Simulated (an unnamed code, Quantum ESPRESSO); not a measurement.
# InP (F-43m): Raman and infrared activity

Which lines does InP (F-43m) show in Raman and infrared spectra?

Calculated with Quantum ESPRESSO 8.0 development, patched; DFT LDA, scalar-relativistic, plane waves, PseudoDojo norm-conserving pseudopotentials.

The experiments to compare with:

For InP, zinc blende (bulk InP reference crystal), “Universal growth of ultra-thin III–V semiconductor single crystals” (2020, pmc:7414113) gives, by Raman, 532 nm excitation: Raman mode (TO, bulk) 306 cm⁻¹ [bulk reference spectrum shown in the supplement; assignment to TO implied by order].

This is a report of a sequence of runs, with most program output left out.

The database entry behind the starting cell differs from later determinations by our own check (0.1 to 0.3 % short, probably kX units), so it need not match the best structure at ambient conditions.

In doubt: the program warns that the response may not be converged on this k-mesh (step 10), which bears on the force constants and all frequencies.

## Step 1: Set-up

Symmetry: F-43m, No. 216, cubic system. The conventional cell has a = 5.861 Å, b = 5.861 Å, c = 5.861 Å, α = 90.00°, β = 90.00°, γ = 90.00°. In has 4 P at 2.54 Å nearest. Nearest to P lie 4 In at 2.54 Å. Farther neighbours are not listed.

## Step 2: A probe with smearing

Before anything dear is run, a loose run with smearing shows whether this is a metal and how far the cell is from rest.

probe.in reads:

```
 &control
    calculation='scf',
    prefix='x',
    outdir='./tmp',
    pseudo_dir='./pseudo',
    tprnfor=.true.,
    tstress=.true.,
    verbosity='high',
 /
 &system
    ibrav=2,
    celldm(1)=11.07568482,
    nat=2,
    ntyp=2,
    ecutwfc=70.0,
    occupations='smearing',
    smearing='gaussian',
    degauss=0.01,
 /
 &electrons
    conv_thr=1.0d-07,
    mixing_beta=0.7,
    electron_maxstep=100,
 /
ATOMIC_SPECIES
 In    114.8180  In.upf
 P      30.9738  P.upf
ATOMIC_POSITIONS crystal
 In     0.000000000   0.000000000   0.000000000
 P      0.250000000   0.250000000   0.250000000
K_POINTS automatic
 6 6 6 0 0 0
```

Started as:

```
$ OMP_NUM_THREADS=1 mpirun -n 8 pw.x -nk 8 -in probe.in > probe.out
```

Read from the output:

```
volume per atom   : 25.17 Å³
pressure          : -1.392 GPa
gap on the k-mesh : 0.4831 eV
```

A gap of 0.48 eV opens on this mesh, so the crystal is taken as an insulator; the start stands at -1.4 GPa.

## Step 3: Relaxation

The harmonic expansion starts where the forces on the atoms vanish, and stress shifts the frequencies, so cell and atoms are relaxed with tight thresholds.

relax.in reads:

```
 &control
    calculation='vc-relax',
    prefix='x',
    outdir='./tmp',
    pseudo_dir='./pseudo',
    tprnfor=.true.,
    tstress=.true.,
    forc_conv_thr=2.0d-05,
    etot_conv_thr=1.0d-07,
    nstep=40,
 /
 &system
    ibrav=2,
    celldm(1)=11.07568482,
    nat=2,
    ntyp=2,
    ecutwfc=70.0,
    occupations='fixed',
    nbnd=11,
 /
 &electrons
    conv_thr=1.0d-11,
    mixing_beta=0.7,
    electron_maxstep=100,
 /
 &ions
 /
 &cell
    press_conv_thr=0.2,
 /
ATOMIC_SPECIES
 In    114.8180  In.upf
 P      30.9738  P.upf
ATOMIC_POSITIONS crystal
 In     0.000000000   0.000000000   0.000000000
 P      0.250000000   0.250000000   0.250000000
K_POINTS automatic
 12 12 12 0 0 0
```

Started as:

```
$ OMP_NUM_THREADS=1 mpirun -n 8 pw.x -nk 8 -in relax.in > relax.out
```

Step by step:

| step | energy less that of the first step (eV) | largest force (eV/Å) | pressure (GPa) | volume (Å³) |
| --- | --- | --- | --- | --- |
| 1 | 0.0000 | 0.0000 | -1.34 | 50.33 |
| 2 | -0.0024 | 0.0000 | -0.89 | 49.99 |
| 3 | -0.0041 | 0.0000 | -0.18 | 49.48 |
| 4 | -0.0042 | 0.0000 | 0.00 | 49.35 |
| 5 | -0.0042 | 0.0000 | 0.00 | 49.35 |
| 6 | -0.0041 | 0.0000 | 0.00 | 49.35 |

| conventional cell, symmetrised | before | after | change |
| --- | --- | --- | --- |
| a (Å) | 5.861 | 5.823 | -0.7 % |
| b (Å) | 5.861 | 5.823 | -0.7 % |
| c (Å) | 5.861 | 5.823 | -0.7 % |
| volume (Å³/atom) | 25.17 | 24.68 | -1.9 % |

Final coordinates:

```xyz
2
Lattice="-2.9113 0.0000 2.9113 0.0000 2.9113 2.9113 -2.9113 2.9113 0.0000" Properties=species:S:1:pos:R:3 pbc="T T T"
In    0.0000    0.0000    0.0000
P    -1.4557    1.4557    1.4557
```

The last row of the table of steps is pw.x's closing run on a basis chosen anew for the final cell, so its energy can jump.

Read from the output:

```
volume per atom   : 24.68 Å³
pressure          : -0.001 GPa
gap on the k-mesh : 0.5948 eV
```

The volume changes by -1.9 % from the cell with which this run began.

## Step 4: Self-consistent run for the response

The response is built on this ground state, so it is converged far tighter than an energy would need. With a gap, occupations are fixed, which also allows the response to an electric field.

scf.in reads:

```
 &control
    calculation='scf',
    prefix='x',
    outdir='./tmp',
    pseudo_dir='./pseudo',
    tprnfor=.true.,
    tstress=.true.,
 /
 &system
    ibrav=2,
    celldm(1)=11.00328088,
    nat=2,
    ntyp=2,
    ecutwfc=70.0,
    occupations='fixed',
    nbnd=11,
 /
 &electrons
    conv_thr=1.0d-12,
    mixing_beta=0.7,
    electron_maxstep=100,
 /
ATOMIC_SPECIES
 In    114.8180  In.upf
 P      30.9738  P.upf
ATOMIC_POSITIONS crystal
 In     0.000000000   0.000000000   0.000000000
 P      0.250000000   0.250000000   0.250000000
K_POINTS automatic
 12 12 12 0 0 0
```

Started as:

```
$ OMP_NUM_THREADS=1 mpirun -n 8 pw.x -nk 8 -in scf.in > scf.out
```

The cell stands at -0.001 GPa, close enough for phonons.

## Step 5: Linear response at Γ

At q = 0 one unit cell holds all displacements; symmetry groups them into irreducible representations that are solved one by one. The response to a field gives ε∞ and the Born charges, which polar modes need. Third-order response adds the Raman tensors.

ph.in reads:

```
phonons
 &inputph
    prefix='x',
    outdir='./tmp',
    fildyn='g.dyn',
    tr2_ph=1.0d-18,
    epsil=.true.,
    lraman=.true.,
    elop=.true.,
 /
0.000000000000 0.000000000000 0.000000000000
```

Started as:

```
$ OMP_NUM_THREADS=1 mpirun -n 8 ph.x -nk 8 -in ph.in > ph.out
```

Numbers from this step:

| Quantity | Value |
| --- | --- |
| miss of the charge sum rule | 0.02294 e |
| largest acoustic frequency at the zone centre before the sum rule | -0.97 cm⁻¹ |
| highest optical zone-centre mode (no LO-TO term) | 304.2 cm⁻¹ |
| lowest optical zone-centre mode | 304.2 cm⁻¹ |
| mean high-frequency dielectric constant | 13.20 |
| largest Born charge in size (third of the trace) | 2.492 e |

Born charge (rows field, columns displacement), before the sum rule (e), principal values of the symmetric part by kind of site:

| atom | atoms with these values | low | middle | high | mean |
| --- | --- | --- | --- | --- | --- |
| In1 | 1 | 2.47 | 2.47 | 2.47 | 2.47 |
| P2 | 1 | -2.49 | -2.49 | -2.49 | -2.49 |

In full for P2:

```
-2.49  0.00  0.00
 0.00 -2.49  0.00
 0.00  0.00 -2.49
```

High-frequency dielectric tensor:

```
13.20  0.00  0.00
 0.00 13.20  0.00
 0.00  0.00 13.20
```

The acoustic modes at Γ come out as far as 1.0 cm⁻¹ from zero, where they should vanish, a small numerical error; the Born charges miss their sum rule by 0.023 e, which is fair.

## Step 6: Zone-centre analysis

A rigid shift of the crystal must cost nothing, but grids and finite bases break this; the acoustic sum rule is imposed before the matrix is diagonalised again. With Born charges the intensities follow, and the static dielectric tensor.

dynmat.in reads:

```
 &input
    fildyn='g.dyn',
    asr='simple',
    fileig='dynmat.eig',
    lperm=.true.,
 /
```

Started as:

```
$ dynmat.x -in dynmat.in > dynmat.out
```

This step gave:

```
mean static dielectric constant : 15.92
```

Unit eigenvectors of the mass-weighted matrix after the sum rule; no LO-TO term. The modes at Γ (shares of kinetic energy by element, %):

| mode | frequency (cm⁻¹) | symmetry | In % | P % |
| --- | --- | --- | --- | --- |
| 1 | 0.0 | acoustic | 79 | 21 |
| 2 | 0.0 | acoustic | 79 | 21 |
| 3 | 0.0 | acoustic | 79 | 21 |
| 4 | 304.2 | T2 | 21 | 79 |
| 5 | 304.2 | T2 | 21 | 79 |
| 6 | 304.2 | T2 | 21 | 79 |

Displacements in mode 5 (304.2 cm⁻¹), the largest set to 1:
```
In1  0.00  0.00 -0.27
P2   0.00  0.00  1.00
```

Degenerate modes summed, no LO-TO term. Infrared lines, with heights relative to the strongest:

| position (cm⁻¹) | lines merged | label | IR intensity, relative |
| --- | --- | --- | --- |
| 304 | 3 | T2 | 100 |

Degenerate modes summed. Raman lines, with heights relative to the strongest:

| position (cm⁻¹) | lines merged | label | Raman activity, relative |
| --- | --- | --- | --- |
| 304 | 3 | T2 | 100 |

Static dielectric tensor (ions relaxed, fixed cell):

```
15.92  0.00  0.00
 0.00 15.92  0.00
 0.00  0.00 15.92
```

The rule moves no optical mode by more than 0.1 cm⁻¹.

## Step 7: Sum rules set otherwise (asr no)

Without the rule the raw error of the acoustic modes shows.

dynmat.in reads:

```
 &input
    fildyn='g.dyn',
    asr='no',
    fileig='dynmat.eig',
    lperm=.true.,
 /
```

Started as:

```
$ dynmat.x -in dynmat.in > dynmat.out
```

Numbers from this step:

| Property | Result |
| --- | --- |
| mean static dielectric constant | 15.93 |

Zone-centre frequencies as printed; negative means imaginary. Modes:

| mode | frequency (cm⁻¹) |
| --- | --- |
| 1 | -0.97 |
| 2 | -0.97 |
| 3 | -0.97 |
| 4 | 304.2 |
| 5 | 304.2 |
| 6 | 304.2 |

Against the first rule no mode moves by more than 1.0 cm⁻¹.

## Step 8: Sum rules set otherwise: a sum rule for molecules or wires on a crystal

This rule also removes rotations, which suits wires and not a crystal; it is tried to see the harm.

dynmat.in reads:

```
 &input
    fildyn='g.dyn',
    asr='one-dim',
    fileig='dynmat.eig',
    lperm=.true.,
 /
```

Started as:

```
$ dynmat.x -in dynmat.in > dynmat.out
```

The run ended normally, but on settings that are not sound.

The fault: a sum rule for molecules or wires on a crystal; 1 optical mode is projected out to zero frequency, as if it were a rotation, and the static dielectric tensor is spoilt.

For a crystal the rule has to be 'simple' or 'crystal'.

Zone-centre frequencies as printed; negative means imaginary. Modes:

| mode | frequency (cm⁻¹) |
| --- | --- |
| 1 | 0 |
| 2 | 0 |
| 3 | 0 |
| 4 | 0 |
| 5 | 304.2 |
| 6 | 304.2 |

## Step 9: The LO-TO splitting (1 0 0)

A longitudinal polar mode sets up a macroscopic field that stiffens it; the term hangs on the direction from which q goes to zero.

dynmat.in reads:

```
 &input
    fildyn='g.dyn',
    asr='simple',
    fileig='dynmat.eig',
    q(1)=1.0,
    q(2)=0.0,
    q(3)=0.0,
 /
```

Started as:

```
$ dynmat.x -in dynmat.in > dynmat.out
```

Numbers from this step:

* highest mode moved by the LO-TO term: 334.0 cm⁻¹

Zone-centre frequencies as printed; negative means imaginary. Modes:

| mode | frequency (cm⁻¹) |
| --- | --- |
| 1 | 0 |
| 2 | 0 |
| 3 | 0 |
| 4 | 304.2 |
| 5 | 304.2 |
| 6 | 334 |

The field moves one mode, from 304 to 334 cm⁻¹; the others stay.

## Step 10: A second program

A second program on the same cell, potentials, cutoff and meshes tests the implementation of the phonon response, not its convergence. Its field response is summed in its own way. Its k mesh is centred on Γ.

This step: DFT LDA, scalar-relativistic, plane waves, PseudoDojo norm-conserving pseudopotentials (unnamed code).

input.yaml reads:

```yaml
crystal:
  lattice:
    - [-2.9113427422, 0.0, 2.9113427422]
    - [0.0, 2.9113427422, 2.9113427422]
    - [-2.9113427422, 2.9113427422, 0.0]
  atoms:
    - { symbol: In, position: [0.0, 0.0, 0.0] }
    - { symbol: P, position: [0.25, 0.25, 0.25] }
kpoints:
  mp_grid: { grid: [12, 12, 12] }
hamiltonian:
  xc: lda
  pseudopotentials: { kind: nc, accuracy: standard }
scf:
  occupations: { method: fixed }
output:
  eigenvalues: true
basis:
  ecutwfc: 952.399
phonons:
  method: dfpt
  dielectric: true
  rigid_motions: translations
  raman: true
```

Started as:

```
$ dft run input.yaml --threads 8 --pin off --max-ram 16384MiB --backend cpu --events-out ev --progress --plain --runs-dir out
```

Wall time 4.4 min (8 threads); peak memory 2.3 GiB; 28 min of CPU time.

Read from the output:

* sum-rule residual before enforcement: 2.05e-4 eV/Å²
* miss of the charge sum rule: 4.30e-4 e
* estimated error of the dielectric tensor: 0.03363
* estimated error of the Born charges: 0.01447 e
* mean high-frequency dielectric constant: 11.59
* largest Born charge in size (third of the trace): 2.460 e
* mean static dielectric constant: 14.27
* highest mode moved by the LO-TO term: 337.4 cm⁻¹

Transverse modes. Infrared lines, with heights relative to the strongest:

| position (cm⁻¹) | label | IR intensity ((D/Å)²/amu), degenerate modes summed, relative |
| --- | --- | --- |
| 304 | T2 | 100 |

Activity x (w_L - w)^4 (n + 1)/w, 532 nm, 300 K. Lines of the Raman spectrum (strongest = 100):

| position (cm⁻¹) | label | Stokes intensity, strongest 100 |
| --- | --- | --- |
| 304 | T2 | 100 |

The log warns that the force constants on this k mesh are to be taken as unconverged.

## Step 11: Side by side: QE PseudoDojo and the unnamed code, PseudoDojo

Numbers from this step:

```yaml
root_mean_square_difference: 0.01 cm⁻¹
largest_difference: 0.01 cm⁻¹
```

Frequencies side by side, by row:

| q (reciprocal lattice) | mode | QE PseudoDojo (cm⁻¹) | unnamed code, PseudoDojo (cm⁻¹) |
| --- | --- | --- | --- |
| 0 0 0 | 1 | 0 | 0 |
| 0 0 0 | 2 | 0 | 0 |
| 0 0 0 | 3 | 0 | 0 |
| 0 0 0 | 4 | 304.2 | 304.2 |
| 0 0 0 | 5 | 304.2 | 304.2 |
| 0 0 0 | 6 | 304.2 | 304.2 |

The two runs side by side. Further quantities:

| quantity | QE PseudoDojo | unnamed code, PseudoDojo |
| --- | --- | --- |
| mean ε∞ | 13.2 | 11.59 |
| largest Born charge in size (e; the first before, the second after the charge sum rule) | 2.492 | 2.46 |
| summed IR intensity ((D/Å)²/amu) | 17.46 | 17.17 |
| summed Raman activity (Å⁴/amu) | 3916 | 1305 |

At the zone centre the largest difference (acoustic modes at Γ apart) is 0.003 % of the highest mode; the summed Raman activity differs by 200 %.

## Step 12: What came out

| Property | Result |
| --- | --- |
| space group after relaxation | F-43m |
| volume per atom | 24.7 Å³ |
| gap on the k-mesh | 0.595 eV |
| highest optical zone-centre mode (no LO-TO term) | 304.2 cm⁻¹ |
| highest mode moved by the LO-TO term (probably not converged in the k mesh) | 334.0 cm⁻¹ |
| mean high-frequency dielectric constant (probably not converged in the k mesh) | 13.2 |
| largest Born charge in size (third of the trace) (probably not converged in the k mesh) | 2.49 e |
| mean static dielectric constant (probably not converged in the k mesh) | 15.9 |
| imaginary optical modes at the zone centre (no q mesh in this session) | none |
| largest difference from the unnamed code, PseudoDojo | 0.01 cm⁻¹ |

What this shows: The largest Raman activity of InP (F-43m) lies at 304 cm⁻¹ and the strongest infrared line at 304 cm⁻¹ (transverse modes). At the LDA level the optical modes of InP (F-43m) at the zone centre (no LO-TO term) lie at 304 cm⁻¹. Along the directions run, the highest mode that the macroscopic field moves lies at 334 cm⁻¹. Lattice motion raises the mean dielectric constant from 13.20 to 15.92. The Raman intensities rest on static tensors of the transverse modes; green light lies near or above this gap, where resonance changes them. ε∞, the Born charges and what follows from them are probably not converged in the k mesh. The Lyddane-Sachs-Teller relation holds: (ωLO/ωTO)² is 1.21 and ε₀/ε∞ is 1.21. QE PseudoDojo and the unnamed code, PseudoDojo agree to 0.01 cm⁻¹ (0.003 % of the highest mode compared) on all solved modes but the acoustic ones at Γ, without the LO-TO term. The highest LO mode, which hangs on the field response, is 334 against 337 cm⁻¹. The mean ε∞ is 13.20 against 11.59: the first is summed on the ground state's k mesh, while the unnamed code refines the mesh of its field response. These are harmonic frequencies at zero temperature: anharmonic shifts and linewidths and thermal expansion are left out. The unnamed code's log warns that force constants on this k mesh are to be taken as unconverged, an error that the frequencies of both programs share. The build is a development version in which the Raman tensors of release 7.5 are mended; dynmat.x leaves out the electro-optic term of LO lines.

Computed beside measured:

```
                   quantity  measured  LDA PseudoDojo norm-conserving, Quantum ESPRESSO
Raman mode, TO, bulk (cm⁻¹)       306                                      304 (-0.6 %)
```

Measured values from pmc:7414113 (2020).

How well it matches: The Raman mode is off by -0.6 %. For Raman mode the calculation has a static lattice, without zero-point motion or thermal expansion. Limits of convergence are named above.

[Host names and launcher messages were left out of these logs when they were recorded.]

[Logs are printed without paths, hosts, clocks, repeated set-up lines and the standing remarks that a program may print on its own settings, such as how far it seeks lower states.]

[Hosts, paths, dates, database ids (printed as entryN), source tags and the programs' standing remarks are cut or masked in the printed files.]
